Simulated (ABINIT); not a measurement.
# KIO3 (R3): G0W0 with ABINIT, start to end, part 2 of 3

How does a plane-wave GW calculation on KIO3 (R3) run from the first input to the gap?

ABINIT 10.8.3; PBEsol and many-body steps on it, plane waves. Known limits of the many-body steps: not at the basis limit; no spin-orbit coupling; coarse k mesh.

So far. Step 2 (Ground state): The gap is direct, at (0.500, 0.500, 0.500).

## 3. Bands along the symmetry lines

Level of this step: DFT, PBEsol, plane waves, norm-conserving pseudopotentials (ABINIT).

The cheap functional maps the bands first; the places of the edges decide which points the dearer methods must see.

run.abi reads:

```
acell 3*1.0 Angstrom
rprim 
  3.155098949409 1.821597227778 2.678999402088
  -3.155098949409 1.821597227778 2.678999402088
  0.000000000000 -3.643194455506 2.678999402123
ntypat 3
znucl 19 53 8
natom 5
typat 1 2 3 3 3
xred 
  0.505789000000 0.505789000000 0.505789000000
  0.004742000000 0.004742000000 0.004742000000
  0.599984000000 0.035378000000 0.057337000000
  0.035378000000 0.057337000000 0.599984000000
  0.057337000000 0.599984000000 0.035378000000
pp_dirpath "pseudos"
pseudos "K.upf, I.upf, O.upf"
ecut 36
iscf -2
irdden 1
kptopt 0
nkpt 59
kpt 
  0.00000000 0.00000000 0.00000000
  0.06250000 0.06250000 0.06250000
  0.12500000 0.12500000 0.12500000
  0.18750000 0.18750000 0.18750000
  0.25000000 0.25000000 0.25000000
  0.31250000 0.31250000 0.31250000
  0.37500000 0.37500000 0.37500000
  0.43750000 0.43750000 0.43750000
  0.50000000 0.50000000 0.50000000
  0.50313851 0.49686149 0.50000000
  0.50627702 0.49372298 0.50000000
  0.50941553 0.49058447 0.50000000
  0.51255404 0.48744596 0.50000000
  0.51569255 0.48430745 0.50000000
  0.51883106 0.48116894 0.50000000
  0.52196957 0.47803043 0.50000000
  0.52510808 0.47489192 0.50000000
  0.50000000 -0.47489192 0.47489192
  0.50000000 -0.41553043 0.41553043
  0.50000000 -0.35616894 0.35616894
  0.50000000 -0.29680745 0.29680745
  0.50000000 -0.23744596 0.23744596
  0.50000000 -0.17808447 0.17808447
  0.50000000 -0.11872298 0.11872298
  0.50000000 -0.05936149 0.05936149
  0.50000000 0.00000000 0.00000000
  0.43750000 0.00000000 0.00000000
  0.37500000 0.00000000 0.00000000
  0.31250000 0.00000000 0.00000000
  0.25000000 0.00000000 0.00000000
  0.18750000 0.00000000 0.00000000
  0.12500000 0.00000000 0.00000000
  0.06250000 0.00000000 0.00000000
  0.00000000 0.00000000 0.00000000
  0.06093075 -0.06093075 0.00000000
  0.12186149 -0.12186149 0.00000000
  0.18279223 -0.18279223 0.00000000
  0.24372298 -0.24372298 0.00000000
  0.30465372 -0.30465372 0.00000000
  0.36558447 -0.36558447 0.00000000
  0.42651522 -0.42651522 0.00000000
  0.48744596 -0.48744596 -0.00000000
  0.51255404 0.00000000 0.48744596
  0.51098478 0.00000000 0.48901522
  0.50941553 0.00000000 0.49058447
  0.50784628 0.00000000 0.49215372
  0.50627702 0.00000000 0.49372298
  0.50470777 0.00000000 0.49529224
  0.50313851 0.00000000 0.49686149
  0.50156926 0.00000000 0.49843075
  0.50000000 0.00000000 0.50000000
  0.43750000 0.00000000 0.43750000
  0.37500000 0.00000000 0.37500000
  0.31250000 0.00000000 0.31250000
  0.25000000 0.00000000 0.25000000
  0.18750000 0.00000000 0.18750000
  0.12500000 0.00000000 0.12500000
  0.06250000 0.00000000 0.06250000
  0.00000000 0.00000000 0.00000000
istwfk *1
nband 24
nbdbuf 2
tolwfr 1e-08
nstep 40
prtwf 0
prtvol 0
indata_prefix "in"
outdata_prefix "out"
tmpdata_prefix "tmp"
```

On the command line:

```sh
> OMP_NUM_THREADS=1 mpirun -n 4 abinit run.abi > log
```

Numbers of over 12 decimals in the logs are rounded to 6 here.

The program printed:

```text
.Version 10.8.3 of ABINIT. v10.8.2 released Aug 2026.

 Symmetries : space group R3 (#146); Bravais hR (rhombohedral)
[... echo of the input left out ...]
== DATASET  1 ==================================================================
-   mpi_nproc: 4, omp_nthreads: 1 (-1 if OMP is not activated)

--- !DatasetInfo
iteration_state: {dtset: 1, }
dimensions: {natom: 5, nkpt: 59, mband: 24, nsppol: 1, nspinor: 1, nspden: 1, mpw: 6466, }
cutoff_energies: {ecut:  36.0, pawecutdg:  -1.0, }
electrons: {nelect:   3.40000000E+01, charge:   0.00000000E+00, occopt:   1.00000000E+00, tsmear:   1.00000000E-02, }

 Real(R)+Recip(G) space primitive vectors, cartesian coordinates (Bohr,Bohr^-1):
 R(1)=  5.9622729  3.4423199  5.0625752  G(1)=  0.0838606  0.0484170  0.0658426
 R(2)= -5.9622729  3.4423199  5.0625752  G(2)= -0.0838606  0.0484170  0.0658426
 R(3)=  0.0000000 -6.8846397  5.0625752  G(3)=  0.0000000 -0.0968339  0.0658426
 Unit cell volume ucvol=  6.2342729E+02 bohr^3
 Angles (23,13,12)=  8.84851769E+01  8.84851769E+01  8.84851769E+01 degrees

 getcut: wavevector=  0.0000  0.0000  0.0000  ngfft=  48  48  48
         ecut(hartree)=     36.000   => boxcut(ratio)=   2.08007

--- Pseudopotential description ------------------------------------------------
- K Generated using ONCVPSP code by D. R. Hamann
- 19.00000   9.00000  180301                  znucl, zion, pspdat
12 -116133 2 -1 2250                          pspcod,pspxc,lmax,lloc,mmax
     nproj     2     2     2
  pspatm : epsatm=    8.32504554
         --- l  ekb(1:nproj) -->
             0   10.921326    0.816676
             1    4.431000    0.560368
             2   -3.384038   -1.043186
 pspatm: atomic psp has been read  and splines computed

- I Generated using ONCVPSP code by D. R. Hamann
- 53.00000   7.00000  180301                  znucl, zion, pspdat
12 -116133 2 -1 1182                          pspcod,pspxc,lmax,lloc,mmax
     nproj     2     2     2
  pspatm : epsatm=   18.14238455
         --- l  ekb(1:nproj) -->
[...]
pspatm: atomic psp has been read  and splines computed

- O Generated using ONCVPSP code by D. R. Hamann
-  8.00000   6.00000  180301                  znucl, zion, pspdat
12 -116133 2 -1 936                           pspcod,pspxc,lmax,lloc,mmax
     nproj     2     2     1
  pspatm : epsatm=    6.22910120
         --- l  ekb(1:nproj) -->
[...]
2   -1.335834
 pspatm: atomic psp has been read  and splines computed

--------------------------------------------------------------------------------

================================================================================
 prteigrs : about to open file out_EIG
 Non-SCF case, kpt    1 (  0.00000  0.00000  0.00000), residuals and eigenvalues=
  3.74E-09  6.38E-09  6.66E-09  8.27E-09  6.73E-09  3.28E-09  5.00E-09  4.95E-09
[...]
Non-SCF case, kpt   58 (  0.06250  0.00000  0.06250), residuals and eigenvalues=
[...]
Non-SCF case, kpt   59 (  0.00000  0.00000  0.00000), residuals and eigenvalues=
[...]
1.2361E-02  2.2161E-02  2.2519E-02  2.2519E-02  3.1971E-02  2.5146E-01
  3.0771E-01  3.0771E-01  3.2727E-01  3.4716E-01  3.4716E-01  3.9880E-01

--- !ResultsGS
iteration_state: {dtset: 1, }
comment   : Summary of ground state results
lattice_vectors:
- [  5.9622729,   3.4423199,   5.0625752, ]
- [ -5.9622729,   3.4423199,   5.0625752, ]
- [  0.0000000,  -6.8846397,   5.0625752, ]
lattice_lengths: [   8.54564,    8.54564,    8.54564, ]
lattice_angles: [ 88.485,  88.485,  88.485, ] # degrees, (23, 13, 12)
lattice_volume:   6.2342729E+02
convergence: {deltae:  0.000E+00, res2:  0.000E+00, residm:  9.983E-09, diffor:  0.000E+00, }
etotal    :  -9.23210202E+01
entropy   :   0.00000000E+00
fermie    :   7.03256829E-02
cartesian_stress_tensor: null
pressure_GPa: null
xred      :
- [  5.0579E-01,   5.0579E-01,   5.0579E-01,  K]
- [  4.7420E-03,   4.7420E-03,   4.7420E-03,  I]
- [  5.9998E-01,   3.5378E-02,   5.7337E-02,  O]
- [  3.5378E-02,   5.7337E-02,   5.9998E-01,  O]
- [  5.7337E-02,   5.9998E-01,   3.5378E-02,  O]
cartesian_forces: null
force_length_stats: {min: null, max: null, mean: null, }

 Integrated electronic density in atomic spheres:
 ------------------------------------------------
 Atom  Sphere_radius  Integrated_density
[...]
================================================================================

 ----iterations are completed or convergence reached----

 Mean square residual over all n,k,spin=   66.450E-10; max=  99.832E-10
 reduced coordinates (array xred) for    5 atoms
[...]
0.035378000000      0.057337000000      0.599984000000
       0.057337000000      0.599984000000      0.035378000000

 cartesian coordinates (angstrom) at end:
    1      0.000000     2.529e-11     4.065025
    2     -0.000000     2.4e-13     0.038111
    3      1.781388     0.948484     1.855740
    4     -0.069283    -2.016969     1.855740
    5     -1.712105     1.068485     1.855740
 length scales=  1.889726125908  1.889726125908  1.889726125908 bohr
              =  1.000000000000  1.000000000000  1.000000000000 angstroms
 prteigrs : about to open file out_EIG
 Eigenvalues (hartree) for nkpt=  59  k points:
 kpt#   1, nband= 24, wtk=  1.00000, kpt=  0.0000  0.0000  0.0000 (reduced coord)
[...]
kpt#   2, nband= 24, wtk=  1.00000, kpt=  0.0625  0.0625  0.0625 (reduced coord)
[...]
kpt#   3, nband= 24, wtk=  1.00000, kpt=  0.1250  0.1250  0.1250 (reduced coord)
[...]
kpt#  58, nband= 24, wtk=  1.00000, kpt=  0.0625  0.0000  0.0625 (reduced coord)
[...]
kpt#  59, nband= 24, wtk=  1.00000, kpt=  0.0000  0.0000  0.0000 (reduced coord)
[...]
-0.15651   -0.15651   -0.14885    0.01236    0.01236    0.02216    0.02252    0.02252
   0.03197    0.25146    0.30771    0.30771    0.32727    0.34716    0.34716    0.39880

== END DATASET(S) ==============================================================
================================================================================

 -outvars: echo values of variables after computation  --------
            nband          24
             nkpt          59
          spgroup         146
 [... the other variables as echoed above ...]

 Calculation completed.
```

The job ended after 63 s (4 MPI ranks of Arm Neoverse V1, shared host; peak memory 0.41 GiB).

Numbers from this step:

```yaml
gap: 2.457 eV
k_of_the_valence_top: 0.5, 0.5, 0.5
k_of_the_conduction_bottom: 0.5, 0.5, 0.5
least_direct_gap: 2.457 eV
```

The gap is 2.457 eV, as in the run before at this level.

The electronic bands at the labelled points (eV, zero at the top of the highest filled band):

| point | band 14 | band 15 | band 16 | band 17 | band 18 | band 19 | band 20 | band 21 |
| --- | --- | --- | --- | --- | --- | --- | --- | --- |
| Γ | -1.31 | -1.30 | -1.30 | -1.04 | 4.93 | 6.46 | 6.46 | 6.99 |
| halfway | -1.16 | -1.16 | -1.14 | -0.77 | 4.28 | 4.67 | 5.03 | 7.24 |
| T | -0.92 | -0.92 | -0.60 | 0.00 | 2.46 | 2.46 | 3.75 | 8.03 |
| halfway | -0.92 | -0.92 | -0.60 | 0.00 | 2.46 | 2.46 | 3.75 | 8.03 |
| H2 | -0.94 | -0.92 | -0.60 | -0.01 | 2.47 | 2.48 | 3.77 | 8.03 |
| jump to H0 | -0.94 | -0.92 | -0.60 | -0.01 | 2.47 | 2.48 | 3.77 | 8.03 |
| halfway | -1.53 | -1.19 | -0.84 | -0.55 | 3.33 | 4.49 | 5.30 | 7.73 |
| L | -1.47 | -1.34 | -1.14 | -1.06 | 3.92 | 6.08 | 6.24 | 7.23 |
| halfway | -1.48 | -1.32 | -1.14 | -1.05 | 5.04 | 5.78 | 6.25 | 6.96 |
| Γ | -1.31 | -1.30 | -1.30 | -1.04 | 4.93 | 6.46 | 6.46 | 6.99 |
| halfway | -1.59 | -1.31 | -1.06 | -0.85 | 4.85 | 5.33 | 6.09 | 6.93 |
| S0 | -1.40 | -1.36 | -0.70 | -0.53 | 3.10 | 3.74 | 5.93 | 7.91 |
| jump to S2 | -1.40 | -1.36 | -0.70 | -0.53 | 3.10 | 3.74 | 5.93 | 7.91 |
| halfway | -1.40 | -1.36 | -0.70 | -0.53 | 3.10 | 3.73 | 5.93 | 7.91 |
| F | -1.40 | -1.36 | -0.70 | -0.53 | 3.10 | 3.73 | 5.93 | 7.91 |
| halfway | -1.55 | -1.26 | -1.07 | -0.90 | 4.72 | 5.05 | 6.01 | 7.00 |
| Γ | -1.31 | -1.30 | -1.30 | -1.04 | 4.93 | 6.46 | 6.46 | 6.99 |

## 4. Empty states on the mesh, 2×2×2 mesh, 84 bands

The sums over transitions need many empty states on a uniform mesh; this step solves for them.

run.abi reads:

```
acell 3*1.0 Angstrom
rprim 
  3.155098949409 1.821597227778 2.678999402088
  -3.155098949409 1.821597227778 2.678999402088
  0.000000000000 -3.643194455506 2.678999402123
ntypat 3
znucl 19 53 8
natom 5
typat 1 2 3 3 3
xred 
  0.505789000000 0.505789000000 0.505789000000
  0.004742000000 0.004742000000 0.004742000000
  0.599984000000 0.035378000000 0.057337000000
  0.035378000000 0.057337000000 0.599984000000
  0.057337000000 0.599984000000 0.035378000000
pp_dirpath "pseudos"
pseudos "K.upf, I.upf, O.upf"
ecut 36
ngkpt 2 2 2
nshiftk 1
shiftk 0 0 0
kptopt 1
chksymbreak 0
iscf -2
irdden 1
istwfk *1
nband 84
nbdbuf 6
tolwfr 1e-09
nstep 60
prtvol 0
indata_prefix "in"
outdata_prefix "out"
tmpdata_prefix "tmp"
```

The program printed:

```text
.Version 10.8.3 of ABINIT. v10.8.2 released Aug 2026.

 Symmetries : space group R3 (#146); Bravais hR (rhombohedral)
[... echo of the input left out ...]
== DATASET  1 ==================================================================
-   mpi_nproc: 4, omp_nthreads: 1 (-1 if OMP is not activated)

--- !DatasetInfo
iteration_state: {dtset: 1, }
dimensions: {natom: 5, nkpt: 4, mband: 84, nsppol: 1, nspinor: 1, nspden: 1, mpw: 6433, }
cutoff_energies: {ecut:  36.0, pawecutdg:  -1.0, }
electrons: {nelect:   3.40000000E+01, charge:   0.00000000E+00, occopt:   1.00000000E+00, tsmear:   1.00000000E-02, }

 Real(R)+Recip(G) space primitive vectors, cartesian coordinates (Bohr,Bohr^-1):
 R(1)=  5.9622729  3.4423199  5.0625752  G(1)=  0.0838606  0.0484170  0.0658426
 R(2)= -5.9622729  3.4423199  5.0625752  G(2)= -0.0838606  0.0484170  0.0658426
 R(3)=  0.0000000 -6.8846397  5.0625752  G(3)=  0.0000000 -0.0968339  0.0658426
 Unit cell volume ucvol=  6.2342729E+02 bohr^3
 Angles (23,13,12)=  8.84851769E+01  8.84851769E+01  8.84851769E+01 degrees

 getcut: wavevector=  0.0000  0.0000  0.0000  ngfft=  48  48  48
         ecut(hartree)=     36.000   => boxcut(ratio)=   2.08007

--- Pseudopotential description ------------------------------------------------
- K Generated using ONCVPSP code by D. R. Hamann
- 19.00000   9.00000  180301                  znucl, zion, pspdat
12 -116133 2 -1 2250                          pspcod,pspxc,lmax,lloc,mmax
     nproj     2     2     2
  pspatm : epsatm=    8.32504554
         --- l  ekb(1:nproj) -->
             0   10.921326    0.816676
             1    4.431000    0.560368
             2   -3.384038   -1.043186
 pspatm: atomic psp has been read  and splines computed

- I Generated using ONCVPSP code by D. R. Hamann
- 53.00000   7.00000  180301                  znucl, zion, pspdat
12 -116133 2 -1 1182                          pspcod,pspxc,lmax,lloc,mmax
     nproj     2     2     2
  pspatm : epsatm=   18.14238455
         --- l  ekb(1:nproj) -->
[...]
pspatm: atomic psp has been read  and splines computed

- O Generated using ONCVPSP code by D. R. Hamann
-  8.00000   6.00000  180301                  znucl, zion, pspdat
12 -116133 2 -1 936                           pspcod,pspxc,lmax,lloc,mmax
     nproj     2     2     1
  pspatm : epsatm=    6.22910120
         --- l  ekb(1:nproj) -->
[...]
2   -1.335834
 pspatm: atomic psp has been read  and splines computed

--------------------------------------------------------------------------------

================================================================================
 prteigrs : about to open file out_EIG
 Non-SCF case, kpt    1 (  0.00000  0.00000  0.00000), residuals and eigenvalues=
  4.67E-10  8.83E-10  2.74E-10  6.42E-10  3.79E-10  2.26E-10  7.35E-10  3.31E-10
  3.14E-10  9.66E-10  7.03E-11  5.27E-10  9.55E-10  5.64E-10  7.70E-11  5.95E-10
  4.02E-10  9.99E-10  7.33E-10  8.81E-10  7.76E-10  1.44E-10  8.75E-10  8.40E-11
[...]
1.02E-07  5.48E-09  2.07E-07  4.38E-07
 -9.5836E-01 -6.6457E-01 -5.5324E-01 -5.5324E-01 -3.5395E-01 -3.5329E-01
 -3.5329E-01 -2.8117E-01 -1.5651E-01 -1.5651E-01 -1.4885E-01  1.2361E-02
  1.2361E-02  2.2161E-02  2.2519E-02  2.2519E-02  3.1971E-02  2.5146E-01
[...]
1.4358E+00  1.4417E+00  1.4417E+00  1.4707E+00  1.4707E+00  1.4974E+00
  1.5064E+00  1.5291E+00  1.5291E+00  1.5403E+00  1.5403E+00  1.5580E+00
 prteigrs : prtvol=0 or 1, do not print more k-points.

--- !ResultsGS
iteration_state: {dtset: 1, }
comment   : Summary of ground state results
lattice_vectors:
- [  5.9622729,   3.4423199,   5.0625752, ]
- [ -5.9622729,   3.4423199,   5.0625752, ]
- [  0.0000000,  -6.8846397,   5.0625752, ]
lattice_lengths: [   8.54564,    8.54564,    8.54564, ]
lattice_angles: [ 88.485,  88.485,  88.485, ] # degrees, (23, 13, 12)
lattice_volume:   6.2342729E+02
convergence: {deltae:  0.000E+00, res2:  0.000E+00, residm:  9.987E-10, diffor:  0.000E+00, }
etotal    :  -9.23210202E+01
entropy   :   0.00000000E+00
fermie    :   7.03256829E-02
cartesian_stress_tensor: null
pressure_GPa: null
xred      :
- [  5.0579E-01,   5.0579E-01,   5.0579E-01,  K]
- [  4.7420E-03,   4.7420E-03,   4.7420E-03,  I]
- [  5.9998E-01,   3.5378E-02,   5.7337E-02,  O]
- [  3.5378E-02,   5.7337E-02,   5.9998E-01,  O]
- [  5.7337E-02,   5.9998E-01,   3.5378E-02,  O]
cartesian_forces: null
force_length_stats: {min: null, max: null, mean: null, }

 Integrated electronic density in atomic spheres:
 ------------------------------------------------
 Atom  Sphere_radius  Integrated_density
[...]
================================================================================

 ----iterations are completed or convergence reached----

 Mean square residual over all n,k,spin=   51.013E-11; max=  99.870E-11
 reduced coordinates (array xred) for    5 atoms
[...]
0.035378000000      0.057337000000      0.599984000000
       0.057337000000      0.599984000000      0.035378000000

 cartesian coordinates (angstrom) at end:
    1      0.000000     2.529e-11     4.065025
    2     -0.000000     2.4e-13     0.038111
    3      1.781388     0.948484     1.855740
    4     -0.069283    -2.016969     1.855740
    5     -1.712105     1.068485     1.855740
 length scales=  1.889726125908  1.889726125908  1.889726125908 bohr
              =  1.000000000000  1.000000000000  1.000000000000 angstroms
 prteigrs : about to open file out_EIG
 Eigenvalues (hartree) for nkpt=   4  k points:
 kpt#   1, nband= 84, wtk=  0.12500, kpt=  0.0000  0.0000  0.0000 (reduced coord)
[...]
1.28392    1.28392    1.29494    1.36028    1.36028    1.36045    1.40649    1.40649
   1.43579    1.44168    1.44168    1.47067    1.47067    1.49742    1.50639    1.52910
   1.52910    1.54032    1.54032    1.55803
 prteigrs : prtvol=0 or 1, do not print more k-points.

== END DATASET(S) ==============================================================
================================================================================

 -outvars: echo values of variables after computation  --------
            nband          84
             nkpt           4
          spgroup         146
 [... the other variables as echoed above ...]

 Calculation completed.
```

It took 20 s on 4 MPI ranks; peak memory 0.33 GiB; 78 s of CPU time.

This step gave:

* gap: 2.457 eV
* k of the valence top: 0.5, 0.5, 0.5
* k of the conduction bottom: 0.5, 0.5, 0.5
* least direct gap: 2.457 eV
* k points computed: 4
* lowest point of the top converged band, above the valence top: 38.83 eV

On this mesh the gap is 2.457 eV.

[end of part 2 of 3]

[Paths, hosts, dates, memory and timing lines, banners, echoed tables and standing remarks are left out of the program output.]

[Logs are printed without paths, hosts, clocks, repeated set-up lines and the standing remarks that a program may print on its own settings, such as how far it seeks lower states.]

[Runs of the session that timed out or met a known fault of the program may be left out.]

[Hosts, paths, dates, database ids (printed as entryN), source tags and the programs' standing remarks are cut or masked in the printed files.]

[G0W0 gaps are taken among the corrected bands and points alone; a level outside them can change the order at an edge.]

[Where the unnamed code stands beside ABINIT at settings called matched, ABINIT's density can come from a denser mesh and the files from another edition; pairs whose starting gaps differed by over 0.03 eV were left out, so agreement reads better than it is.]
